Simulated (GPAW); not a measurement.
```
CuI (Marshite): one start, several treatments of the self-energy
1.0
     0.00000    3.03150    3.03150
     3.03150    0.00000    3.03150
     3.03150    3.03150    0.00000
Cu I
1 1
Direct
  0.25000 0.25000 0.25000
  0.00000 0.00000 0.00000
# method: DFT, PBE, plane waves, PAW (and 3 further levels or steps)
# program: GPAW 26.7.0
# settings of one run: cutoff 600 eV, GPAW PAW setups 1.2.1 data release, 4×4×4 k-mesh, nbands 667
# cost: 6 runs, 28 min in all on 4 MPI ranks of Arm Neoverse V1, shared host (the runs of this entry)
# notes: The database entry behind the starting cell differs from later determinations by our own check (about 0.15 % long (mineral sample)). The cell and positions come from the Crystallography Open Database and are kept as given unless a step says otherwise. Limits: no spin polarisation; no spin-orbit coupling. Bands and cutoff are finite, so the gap is not at the basis limit. The miss can reach some tenths of an eV and take either sign; the mesh is an error of its own. The program warns of a poor linear fit in the extrapolation of some level, so the extrapolated values are rough.
# G0W0, Godby-Needs plasmon pole: 1.991 eV
# one-shot HSE06: 2.961 eV
# G0W0, extrapolated in the cutoff: 1.951 eV
# one-shot Hartree-Fock: 11.580 eV
# G0W0, full frequency, Hilbert transform: 2.070 eV
# known limits: not at the basis limit; no spin polarisation; d shell near the gap, gap tends to lie low; no spin-orbit coupling
```

[Paths, hosts, dates, memory and timing lines, banners, echoed tables and standing remarks are left out of the program output.]

[Logs are printed without paths, hosts, clocks, repeated set-up lines and the standing remarks that a program may print on its own settings, such as how far it seeks lower states.]

[Runs of the session that timed out or met a known fault of the program may be left out.]

[Hosts, paths, dates, database ids (printed as entryN), source tags and the programs' standing remarks are cut or masked in the printed files.]
